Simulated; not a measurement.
# GaAs (F-43m): optical mode 2 T2, singlet against strain, fitted and tested on a withheld row

System: GaAs (F-43m), 1 Ga and 1 As in the cell. From the study “GaAs (F-43m): modes against biaxial strain in the (001) plane”.

Method: DFT PBE, scalar-relativistic, plane waves, PAW; PAW set soft_1. Settings shared by all rows: cutoff 420 eV, 12×12×12 k-mesh. At strain (%) 1 the gap on the mesh is under 0.05 eV, where mesh and smearing no longer suit, so this member is left out. These are harmonic frequencies at zero temperature: anharmonic shifts, linewidths and thermal expansion are left out. Only the zone centre was solved, so an instability at another wavevector cannot show here.

Optical modes are counted from below at rest and tracked from member to member by their patterns, and modes that stay within 0.3 cm⁻¹ of each other stand once; labels, where given, are those at rest; members with a gap under 0.05 eV are left out; the edges not held and the atoms are relaxed in each cell.

Results; the value marked ? is withheld:

```
strain (%)  optical mode 2 T2, singlet (cm⁻¹)
        -4                             267.58
        -3                             263.52
        -2                             259.56
        -1                                  ?
         0                             251.90
         2                             244.49
         3                             240.96
         4                             237.47
```

Fit the rows given and predict the optical mode 2 T2, singlet at strain = -1 %.

**Law.** A mode that keeps its pattern shifts smoothly with strain, linearly at first; a cubic holds the slope and its change. In symbols, ω = c0 + c1 x + c2 x² + c3 x³, x in %, with optical mode 2 T2, singlet in cm⁻¹.

**Fit.** Least squares on 7 rows gives c0 = 251.879, c1 = -3.7634, c2 = 0.040177 and c3 = 2.6205e-5.

| strain (%) | computed | fit | computed − fit |
| --- | --- | --- | --- |
| -4 | 267.58 | 267.574 | 0.006 |
| -3 | 263.52 | 263.530 | -0.010 |
| -2 | 259.56 | 259.566 | -0.006 |
| 0 | 251.90 | 251.879 | 0.021 |
| 2 | 244.49 | 244.513 | -0.023 |
| 3 | 240.96 | 240.951 | 0.009 |
| 4 | 237.47 | 237.470 | 0.000 |

At zero strain the mode shifts by -3.76 cm⁻¹, or -1.49 %, for each percent of strain.

**Prediction.** At strain = -1 % the law predicts 255.683 cm⁻¹. The computed value is 255.69 cm⁻¹, within one unit of its last digit of the prediction. The row lies between fitted rows, so this is an interpolation. The miss is of the size of the rounding of the printed values.

Measured cost of this study's runs, whether or not they are used above (PBE, GaAs, 2 atoms, k-mesh 12×12×12, cutoff 420 eV), all on 4 threads of Arm Neoverse V2, shared host:

| run | runs | wall time |
| --- | --- | --- |
| cell relaxation | 9 | 3.2 to 14 s each |
| DFPT phonons | 8 | 11 to 28 s each |

[Logs are printed without paths, hosts, clocks, repeated set-up lines and the standing remarks that a program may print on its own settings, such as how far it seeks lower states.]

[Hosts, paths, dates, database ids (printed as entryN), source tags and the programs' standing remarks are cut or masked in the printed files.]
